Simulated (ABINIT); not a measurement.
# Beyond one shot: TiO2 (Anatase), part 2 of 2

Wanted: G0W0 and self-consistent gaps of TiO2 (Anatase), with the cost of the cycles.

ABINIT 10.8.3; PBE and many-body steps on it, plane waves. Known limits of the many-body steps: not at the basis limit.

So far. Step 3 (Screening, 4×4×4 mesh, 106 bands, screening to 130.6 eV): Local fields lower ε∞ by 5 %. Step 4 (G0W0): The gap on the mesh goes from 2.19 eV to 3.71 eV, a correction of +1.52 eV.

## Step 5: evGW0, cycle 1

This step: evGW0 on PBE, plane waves, norm-conserving pseudopotentials.

Input file run.abi:

```
acell 3*1.0 Angstrom
rprim 
  -1.892100000000 1.892100000000 4.757300000000
  1.892100000000 -1.892100000000 4.757300000000
  1.892100000000 1.892100000000 -4.757300000000
ntypat 2
znucl 22 8
natom 6
typat 1 1 2 2 2 2
xred 
  0.000000000000 0.000000000000 0.000000000000
  0.750000000000 0.250000000000 0.500000000000
  0.208100000000 0.208100000000 0.000000000000
  0.958100000000 0.458100000000 0.500000000000
  0.541900000000 0.041900000000 0.500000000000
  0.791900000000 0.791900000000 0.000000000000
pp_dirpath "pseudos"
pseudos "Ti.upf, O.upf"
ecut 38
ngkpt 4 4 4
nshiftk 1
shiftk 0 0 0
kptopt 1
chksymbreak 0
istwfk *1
occopt 1
irdwfk 1
optdriver 4
nband 106
gwcalctyp 10
ecutsigx 38
symsigma 1
nkptgw 13
kptgw 
  0.0000000000 0.0000000000 0.0000000000
  0.2500000000 0.0000000000 0.0000000000
  0.5000000000 0.0000000000 0.0000000000
  0.2500000000 0.2500000000 0.0000000000
  0.5000000000 0.2500000000 0.0000000000
  -0.2500000000 0.2500000000 0.0000000000
  0.5000000000 0.5000000000 0.0000000000
  0.2500000000 0.2500000000 0.2500000000
  -0.2500000000 0.2500000000 0.2500000000
  0.5000000000 0.5000000000 0.2500000000
  -0.2500000000 0.5000000000 0.2500000000
  -0.2500000000 -0.2500000000 0.2500000000
  0.5000000000 0.5000000000 0.5000000000
bdgw 
  13 30
  13 30
  13 30
  13 30
  13 30
  13 30
  13 30
  13 30
  13 30
  13 30
  13 30
  13 30
  13 30
ecuteps 4.8
irdscr 1
ppmodel 1
indata_prefix "in"
outdata_prefix "out"
tmpdata_prefix "tmp"
```

Run with:

```
$ OMP_NUM_THREADS=1 mpirun -n 8 abinit run.abi > log
```

Numbers of over 12 decimals in the logs are rounded to 6 here.

The program printed:

```text
.Version 10.8.3 of ABINIT. v10.8.2 released Aug 2026.

 Symmetries : space group I4_1/a m d (#141); Bravais tI (body-center tetrag.)
[... echo of the input left out ...]
== DATASET  1 ==================================================================
-   mpi_nproc: 8, omp_nthreads: 1 (-1 if OMP is not activated)

--- !DatasetInfo
iteration_state: {dtset: 1, }
dimensions: {natom: 6, nkpt: 13, mband: 106, nsppol: 1, nspinor: 1, nspden: 1, mpw: 5174, }
cutoff_energies: {ecut:  38.0, pawecutdg:  -1.0, }
electrons: {nelect:   4.80000000E+01, charge:   0.00000000E+00, occopt:   1.00000000E+00, tsmear:   1.00000000E-02, }

 SIGMA: Calculation of the GW corrections

 Based on a program developped by R.W. Godby, V. Olevano, G. Onida, and L. Reining.
 Incorporated in ABINIT by V. Olevano, G.-M. Rignanese, and M. Torrent.
.Using double precision arithmetic ; gwpc =  8

[... cell and pseudopotentials left out ...]
--------------------------------------------------------------------------------

 ==== K-mesh for the wavefunctions ====
 Number of points in the irreducible wedge :    13
[... list of points left out ...]
 Together with 16 symmetry operations and time-reversal symmetry
 yields    64 points in the full Brillouin Zone.

 ==== Q-mesh for screening function ====
 Number of points in the irreducible wedge :    13
[... list of points left out ...]
 Together with 16 symmetry operations and time-reversal symmetry
 yields    64 points in the full Brillouin Zone.

 vcoul_init : cutoff-mode = AUXILIARY_FUNCTION
 q-points for optical limit:   1
     1)      0.000010    0.000020    0.000030
 setmesh: FFT mesh size selected  =    72x   72x   72
          total number of points  =       373248

 Number of electrons calculated from density =   48.0000; Expected =   48.0000
[...]
spin       : 1
KS_gap     :    2.492
QP_gap     :    4.051
Delta_QP_KS:    1.559
data: !SigmaeeData |
     Band     E_DFT   <VxcDFT>   E(N-1)  <Hhartree>   SigX  SigC[E(N-1)]    Z     dSigC/dE  Sig[E(N)]  DeltaE  E(N)_pert E(N)_diago
[...]
--- !SelfEnergy_ee
iteration_state: {dtset: 1, }
kpoint     : [   0.500,    0.500,    0.500, ]
spin       : 1
KS_gap     :    2.637
QP_gap     :    4.248
Delta_QP_KS:    1.611
data: !SigmaeeData |
     Band     E_DFT   <VxcDFT>   E(N-1)  <Hhartree>   SigX  SigC[E(N-1)]    Z     dSigC/dE  Sig[E(N)]  DeltaE  E(N)_pert E(N)_diago
[...]
29     8.412   -21.214     8.412    29.625   -13.653    -5.098     0.763    -0.310   -19.334     1.880    10.291    10.875
       30     8.412   -21.214     8.412    29.625   -13.653    -5.098     0.763    -0.310   -19.334     1.880    10.291    10.875

 New Fermi energy :        2.362609E-01 Ha ,    6.428986E+00 eV

 === QP Band Gaps ===
  >>>> For spin  1
   Minimum direct gap =   4.4711 [eV], located at k-point      :  -0.2500 -0.2500  0.2500
   Fundamental gap    =   4.1159 [eV], Top of valence bands at :   0.5000  0.5000  0.0000
                                       Bottom of conduction at :   0.0000  0.0000  0.0000

 writing QP data on file : out_QPS

 Convergence of QP corrections
 >>>>> For spin  1 <<<<<
.  kptgw no:  1; Maximum DeltaE = (  -0.130  -0.000) for band index: 18
.  kptgw no:  2; Maximum DeltaE = (  -0.082   0.001) for band index: 18
.  kptgw no:  3; Maximum DeltaE = (  -0.080   0.012) for band index: 16
[...]
.  kptgw no: 12; Maximum DeltaE = (  -0.237   0.001) for band index: 16
.  kptgw no: 13; Maximum DeltaE = (  -0.107   0.019) for band index: 16

== END DATASET(S) ==============================================================
================================================================================

 -outvars: echo values of variables after computation  --------
           etotal      0.0000000000E+00
            nband         106
             nkpt          13
          spgroup         141
 [... the other variables as echoed above ...]

 Calculation completed.
```

Wall time 25 min (8 MPI ranks of Arm Neoverse N1, shared host); peak memory 20 GiB; 3.3 h of CPU time.

This step gave:

| Item | Value |
| --- | --- |
| quasiparticle gap on the mesh | 4.116 eV |
| gap of the density functional on the mesh | 2.189 eV |
| k of the valence top | 0.5, 0.5, 0 |
| k of the conduction bottom | 0, 0, 0 |
| Z at the valence top | 0.764 |
| Z at the conduction bottom | 0.786 |
| least direct quasiparticle gap on the computed points | 4.472 eV |

Against G0W0 in ABINIT (4×4×4 mesh, 106 bands, screening to 130.6 eV, Godby-Needs plasmon pole), the gap moves by +0.405 eV. This first cycle still uses the starting levels; it takes the full correction, at all points of the mesh, and its linearised value is 3.711 eV.

## Step 6: evGW0, cycle 2

The corrected levels of the last cycle go back in.

Edit run.abi of step 5 so:

```diff
@@ -64,2 +64,3 @@
 ppmodel 1
+irdqps 1
 indata_prefix "in"
```

The program printed:

```text
.Version 10.8.3 of ABINIT. v10.8.2 released Aug 2026.

 Symmetries : space group I4_1/a m d (#141); Bravais tI (body-center tetrag.)
[... echo of the input left out ...]
== DATASET  1 ==================================================================
-   mpi_nproc: 8, omp_nthreads: 1 (-1 if OMP is not activated)

--- !DatasetInfo
iteration_state: {dtset: 1, }
dimensions: {natom: 6, nkpt: 13, mband: 106, nsppol: 1, nspinor: 1, nspden: 1, mpw: 5174, }
cutoff_energies: {ecut:  38.0, pawecutdg:  -1.0, }
[...]
.  kptgw no:  3; Maximum DeltaE = (   0.035   0.002) for band index: 15
[...]
.  kptgw no: 12; Maximum DeltaE = (   0.073   0.004) for band index: 18
.  kptgw no: 13; Maximum DeltaE = (   0.061   0.010) for band index: 17

== END DATASET(S) ==============================================================
================================================================================

 -outvars: echo values of variables after computation  --------
           etotal      0.0000000000E+00
            nband         106
             nkpt          13
          spgroup         141
 [... the other variables as echoed above ...]

 Calculation completed.
```

Elapsed: 28 min, on 8 MPI ranks; peak memory 20 GiB; 3.7 h of CPU time.

Numbers from this step:

```
quasiparticle gap on the mesh                         : 4.057 eV
gap of the density functional on the mesh             : 2.189 eV
k of the valence top                                  : 0.5, 0.5, 0
k of the conduction bottom                            : 0, 0, 0
least direct quasiparticle gap on the computed points : 4.411 eV
```

Against the cycle before, the gap moves by −0.059 eV.

## Step 7: The runs together

Times are wall times on 8 MPI ranks of Arm Neoverse N1, shared host, good to a factor of about two. A run's time includes the screening step that it read.

```tsv
run	mesh	bands	screening cutoff (eV)	DFT gap (eV)	gap on the mesh (eV)	direct (eV)	ε∞ used	time
G0W0	4×4×4	106	130.6	2.189	3.711	4.050	6.68	26 min
evGW0, cycle 1	4×4×4	106	130.6	2.189	4.116	4.472	6.68	50 min
evGW0, cycle 2	4×4×4	106	130.6	2.189	4.057	4.411	6.68	53 min
```

## Step 8: Outcome

```
G0W0           : 3.711 eV
evGW0, cycle 1 : 4.116 eV
evGW0, cycle 2 : 4.057 eV
known limits   : not at the basis limit
```

In words: Only the bands that the input lists are updated; the others, empty or deep, keep the functional's energies or take a rigid shift. evGW0 ends at 4.06 eV, +0.35 eV from G0W0, after 2 cycles that took 53 min beside the first screening; the last moved the gap by 0.059 eV, so the loop had not settled. The first cycle of evGW0 takes the full correction, without the factor Z, so it overshoots the one-shot value. Against experiment, by evGW0, cycle 2: the direct gap of 4.41 eV lies +1.23 eV from the measured 3.18 ± 0.03 eV (direct, 300 K, 2022); the gap of 4.06 eV lies +0.66 eV from the measured 3.4 ± 0.1 eV (optical, 2020); the direct gap of 4.41 eV lies +0.43 eV from the measured 3.98 eV (electronic, quoted 2020); the gap of 4.06 eV lies +0.76 eV from the measured 3.3 eV (optical, 2022); the gap of 4.06 eV lies +0.89 eV from the measured 3.17 eV (kind not stated, 2020). An exciton line or allowed optical edge lies below the quasiparticle gap by the binding energy; a forbidden edge can push the onset above it. These are gaps on the mesh, at modest bands and cutoff. The calculation has static nuclei and no excitons; a measured gap holds zero-point and thermal motion, which mostly lowers it. Bands and cutoff are finite, so the gap is not at the basis limit. The miss can reach some tenths of an eV and take either sign; the mesh is an error of its own.

[Paths, hosts, dates, memory and timing lines, banners, echoed tables and standing remarks are left out of the program output.]

[Logs are printed without paths, hosts, clocks, repeated set-up lines and the standing remarks that a program may print on its own settings, such as how far it seeks lower states.]

[Runs of the session that timed out or met a known fault of the program may be left out.]

[Hosts, paths, dates, database ids (printed as entryN), source tags and the programs' standing remarks are cut or masked in the printed files.]

[G0W0 gaps are taken among the corrected bands and points alone; a level outside them can change the order at an edge.]

[Where the unnamed code stands beside ABINIT at settings called matched, ABINIT's density can come from a denser mesh and the files from another edition; pairs whose starting gaps differed by over 0.03 eV were left out, so agreement reads better than it is.]
